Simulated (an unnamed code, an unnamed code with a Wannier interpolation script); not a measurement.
**CdCO3 (Otavite): what limits a Wannier interpolation of GW**

How do the Wannier model and the GW settings move the interpolated bands of CdCO3 (Otavite)?

Calculated with the unnamed code; maximally localised Wannier functions, LDA, plane waves, PAW.

Most raw output is cut from this account.

### Step 1. The structure

It takes space group R-3c (No. 167, trigonal). Conventional cell: a = 4.920 Å, b = 4.920 Å, c = 16.298 Å, α = 90.00°, β = 90.00°, γ = 120.00°. Nearest to Cd lie 6 O at 2.29 Å. Nearest to C lie 3 O at 1.29 Å. O has 1 C at 1.29 Å and 2 Cd at 2.29 Å nearest. Farther neighbours and most contacts between anions are not listed.

The cell and positions come from the Crystallography Open Database and are kept as given unless a step says otherwise. The default PAW set here is soft_2. Its files were made with PBE.

### Step 2. Wannier model on 8×8×8

Localised functions give a small Hamiltonian that interpolates between mesh points at no cost.

The input, input.yaml:

```yaml
crystal:
  lattice:
    - [2.4602, 1.4203971323, 5.4326666667]
    - [-2.4602, 1.4203971323, 5.4326666667]
    - [0.0, -2.8407942645, 5.4326666667]
  atoms:
    - { symbol: Cd, position: [0.0, 0.0, 0.0] }
    - { symbol: Cd, position: [0.5, 0.5, 0.5] }
    - { symbol: C, position: [0.25, 0.25, 0.25] }
    - { symbol: C, position: [0.75, 0.75, 0.75] }
    - { symbol: O, position: [0.5114, 0.9886, 0.25] }
    - { symbol: O, position: [0.25, 0.5114, 0.9886] }
    - { symbol: O, position: [0.9886, 0.25, 0.5114] }
    - { symbol: O, position: [0.4886, 0.0114, 0.75] }
    - { symbol: O, position: [0.75, 0.4886, 0.0114] }
    - { symbol: O, position: [0.0114, 0.75, 0.4886] }
kpoints:
  mp_grid: { grid: [4, 4, 4] }
hamiltonian:
  xc: lda
scf:
  occupations: { method: fixed }
  n_extra_bands: 60
output:
  wannier:
    kmesh: [8, 8, 8]
    projections:
      - { species: C, l: p, shell: 2 }
      - { species: Cd, l: s, shell: 5 }
      - { species: O, l: p, shell: 2 }
    minimise: true
    write_hr: true
    seedname: w
    conv_tol: 1.0e-07
    max_iter: 4000
    disentanglement:
      window: [3.26, 25.02]
      frozen_window: [3.26, 12.75]
      conv_tol: 1.0e-08
```

The run is started by

```bash
dft run input.yaml --threads 12 --pin off --max-ram 22118MiB --backend cpu --events-out ev --progress --plain --runs-dir out
```

It took 91 s on 12 threads of Arm Neoverse N1, shared host; peak memory 2.8 GiB.

This step gave:

```yaml
gauge_invariant_spread: 51.73 Å²
diagonal_spread: 0.03790 Å²
off_diagonal_spread: 5.200 Å²
total_spread: 56.97 Å²
least_projectability: 1.09e-9
localisation_steps: 52
disentanglement_steps: 7569
r_m_s_interpolation_error: 3.20e-4 eV
r_m_s_error_near_the_gap: 2.57e-4 eV
```

Near the gap the model misses directly solved bands by 0.3 meV r.m.s. and by 2 meV at most in the window tested. This tests the starting bands, not the corrections carried with them.

### Step 3. Wannier model on 4×4×4

input.yaml, as its differences from that of step 2:

```diff
@@ -25,3 +25,3 @@
   wannier:
-    kmesh: [8, 8, 8]
+    kmesh: [4, 4, 4]
     projections:
```

It took 9.8 s on 12 threads; peak memory 1.1 GiB; 79 s of CPU time.

Numbers from this step:

```yaml
gauge_invariant_spread: 45.74 Å²
diagonal_spread: 0.03004 Å²
off_diagonal_spread: 5.187 Å²
total_spread: 50.95 Å²
least_projectability: 6.28e-9
localisation_steps: 27
disentanglement_steps: 1099
r_m_s_interpolation_error: 0.004817 eV
r_m_s_error_near_the_gap: 0.002864 eV
```

Near the gap the model misses directly solved bands by 2.9 meV r.m.s. and by 52 meV at most in the window tested. This tests the starting bands, not the corrections carried with them.

Frozen up to 5.75 eV; above it the model need not follow the bands. The electronic bands at the labelled points (eV, zero at the valence-band top; v1 is the highest filled band, c1 the lowest empty one):

| point | v4 | v3 | v2 | v1 | c1 | c2 | c3 | c4 |
| --- | --- | --- | --- | --- | --- | --- | --- | --- |
| Γ | -1.34 | -1.34 | -0.94 | -0.94 | 2.75 | 4.12 | 4.88 | 8.19 |
| halfway | -1.45 | -1.45 | -1.12 | -1.12 | 2.90 | 3.89 | 5.19 | 7.05 |
| T | -1.56 | -1.56 | -1.56 | -1.56 | 3.35 | 3.35 | 5.96 | 5.96 |
| halfway | -1.49 | -1.49 | -0.84 | -0.84 | 4.07 | 4.07 | 6.08 | 6.08 |
| H2 | -1.57 | -1.57 | -0.26 | -0.26 | 5.18 | 5.18 | 5.68 | 5.68 |
| jump to H0 | -1.57 | -1.57 | -0.26 | -0.26 | 5.18 | 5.18 | 5.68 | 5.68 |
| halfway | -1.60 | -1.60 | -0.26 | -0.26 | 5.00 | 5.00 | 5.61 | 5.61 |
| L | -1.32 | -1.32 | -0.38 | -0.38 | 4.79 | 4.79 | 5.52 | 5.52 |
| halfway | -1.40 | -1.33 | -1.05 | -0.50 | 3.69 | 4.28 | 5.15 | 7.36 |
| Γ | -1.34 | -1.34 | -0.94 | -0.94 | 2.75 | 4.12 | 4.88 | 8.19 |
| halfway | -1.43 | -1.33 | -1.03 | -0.29 | 4.04 | 4.41 | 5.26 | 7.06 |
| S0 | -1.71 | -1.50 | -0.31 | -0.15 | 5.15 | 5.44 | 5.45 | 5.68 |
| jump to S2 | -1.71 | -1.50 | -0.31 | -0.15 | 5.15 | 5.44 | 5.45 | 5.68 |
| halfway | -1.74 | -1.26 | -0.64 | -0.03 | 5.00 | 5.34 | 5.55 | 5.91 |
| F | -1.62 | -1.13 | -0.84 | 0.00 | 4.94 | 5.26 | 5.56 | 6.06 |
| halfway | -1.61 | -1.28 | -1.20 | -0.45 | 3.73 | 4.31 | 5.32 | 7.13 |
| Γ | -1.34 | -1.34 | -0.94 | -0.94 | 2.75 | 4.12 | 4.88 | 8.19 |

The same for Kohn-Sham, solved directly:

| point | v4 | v3 | v2 | v1 | c1 | c2 | c3 | c4 |
| --- | --- | --- | --- | --- | --- | --- | --- | --- |
| Γ | -1.34 | -1.34 | -0.94 | -0.94 | 2.75 | 4.12 | 4.88 | 7.75 |
| T | -1.56 | -1.56 | -1.56 | -1.56 | 3.35 | 3.35 | 5.95 | 5.95 |
| H2 | -1.58 | -1.58 | -0.26 | -0.26 | 5.18 | 5.18 | 5.68 | 5.68 |
| H0 | -1.58 | -1.58 | -0.26 | -0.26 | 5.18 | 5.18 | 5.68 | 5.68 |
| L | -1.32 | -1.32 | -0.38 | -0.38 | 4.79 | 4.79 | 5.52 | 5.52 |
| Γ | -1.34 | -1.34 | -0.94 | -0.94 | 2.75 | 4.12 | 4.88 | 7.75 |
| S0 | -1.72 | -1.50 | -0.31 | -0.15 | 5.15 | 5.44 | 5.45 | 5.68 |
| S2 | -1.72 | -1.50 | -0.31 | -0.15 | 5.15 | 5.44 | 5.45 | 5.68 |
| F | -1.62 | -1.13 | -0.84 | 0.00 | 4.94 | 5.26 | 5.56 | 6.05 |
| Γ | -1.34 | -1.34 | -0.94 | -0.94 | 2.75 | 4.12 | 4.88 | 7.75 |

### Step 4. A faulty Wannier input

input.yaml, as its differences from that of step 3:

```diff
@@ -37,3 +37,3 @@
       window: [3.26, 25.02]
-      frozen_window: [3.26, 12.75]
+      frozen_window: [3.26, 24.52]
       conv_tol: 1.0e-08
```

It took 7.8 s on 12 threads; peak memory 1.1 GiB.

The run ended with an error after its SCF cycle had converged; no result of it is taken.

The program's message: “Error: <dir> frozen window holds 34 > num_wann = 26 bands at ik = 0 (ik counts from 0, the k-points of the .win, .mmn and .eig files from 1)”

The fault put into this input: a frozen window with more states than functions.

### Step 5. G0W0: 4×4×4 mesh, 428 empty bands, screening to 140 eV

G0W0 replaces the xc potential by the self-energy, built once from these orbitals. Only a window of levels is corrected, while the sums run over the empty bands that the input names.

This step: G0W0 on LDA, plane waves, PAW.

input.yaml, the sections that differ from step 4:

```yaml
scf:
  occupations: { method: fixed }
gw:
  n_empty_bands: 428
  ecut_chi: 140.0
  qp_bands: [v10, c4]
  screening: { model: contour_deformation }
# crystal, kpoints, hamiltonian: as in step 4
# output: removed
```

The job ended after 9.1 min (12 threads; peak memory 4.3 GiB; 1.6 h of CPU time).

The G0W0 gap on the mesh is 4.852 eV.

### Step 6. G0W0: 2×2×2 mesh, 428 empty bands, screening to 140 eV

input.yaml, as its differences from that of step 5:

```diff
@@ -17,3 +17,3 @@
 kpoints:
-  mp_grid: { grid: [4, 4, 4] }
+  mp_grid: { grid: [2, 2, 2] }
 hamiltonian:
```

Wall time 30 s (12 threads); peak memory 1.7 GiB; 4.8 min of CPU time.

The G0W0 gap on the mesh is 4.838 eV.

### Step 7. G0W0: 4×4×4 mesh, 199 empty bands, screening to 84 eV, plasmon pole

input.yaml, as its differences from that of step 6:

```diff
@@ -17,3 +17,3 @@
 kpoints:
-  mp_grid: { grid: [2, 2, 2] }
+  mp_grid: { grid: [4, 4, 4] }
 hamiltonian:
@@ -23,5 +23,5 @@
 gw:
-  n_empty_bands: 428
-  ecut_chi: 140.0
+  n_empty_bands: 199
+  ecut_chi: 84
   qp_bands: [v10, c4]
-  screening: { model: contour_deformation }
+  screening: { model: godby_needs }
```

The job ended after 2.4 min (12 threads; peak memory 1.7 GiB).

The G0W0 gap on the mesh is 4.728 eV.

### Step 8. Interpolated results

Times are wall times on 12 threads of Arm Neoverse N1, shared host, good to a factor of about two.

| GW mesh | empty bands | cutoff (eV) | frequency | gap on mesh (eV) | gap over zone (eV) | direct gap (eV) | valence width (eV) | GW time |
| --- | --- | --- | --- | --- | --- | --- | --- | --- |
| 4×4×4 | 428 | 140 | contour deformation | 4.852 | 4.852 | 5.787 | 3.676 | 9.1 min |
| 2×2×2 | 428 | 140 | contour deformation | 4.838 | 4.853 | 5.786 | 3.675 | 30 s |
| 4×4×4 | 199 | 84 | plasmon pole | 4.728 | 4.728 | 5.666 | 3.877 | 2.4 min |

### Step 9. Summary of results

* 4×4×4 mesh, 428 empty bands, screening to 140 eV: 4.85 eV
* 2×2×2 mesh, 428 empty bands, screening to 140 eV: 4.85 eV
* 4×4×4 mesh, 199 empty bands, screening to 84 eV, plasmon pole: 4.73 eV

In words: The largest change, −0.12 eV in the gap over the zone, comes with 4×4×4 mesh, 199 empty bands, screening to 84 eV, plasmon pole. The first run is a reference, not a converged one, and where a row moves several settings no single cause can be named. Rows on another GW mesh add that mesh's corrections to the bands of the one model. Coarser Wannier mesh (4×4×4): the miss near the gap goes from under 1 (the model on 8×8×8) to 3 meV and the total spread from 57.0 to 51.0 Å². With 2×2×2 mesh, 428 empty bands, screening to 140 eV the gap over the zone moves by +0.001 eV and that on the mesh by −0.01 eV. With 4×4×4 mesh, 199 empty bands, screening to 84 eV, plasmon pole the gap over the zone moves by −0.12 eV and that on the mesh by −0.12 eV. Gaps over the zone and on the mesh differ where an edge lies off the mesh, or where a GW run starts from another density: the starting gap over the zone is 2.753 eV, on the GW meshes it is 2.753 eV and 2.739 eV. A d shell, filled or nearly so, lies near the gap. One-shot GW converges very slowly in bands there, not always from below, and on a semilocal start the gap tends to come out low; starts rich in exact exchange can overshoot instead. The many-body steps are scalar-relativistic: spin-orbit coupling is not in them.

[Paths, hosts, dates, memory and timing lines, banners, echoed tables and standing remarks are left out of the program output.]

[Logs are printed without paths, hosts, clocks, repeated set-up lines and the standing remarks that a program may print on its own settings, such as how far it seeks lower states.]

[Runs of the session that timed out or met a known fault of the program may be left out.]

[Hosts, paths, dates, database ids (printed as entryN), source tags and the programs' standing remarks are cut or masked in the printed files.]
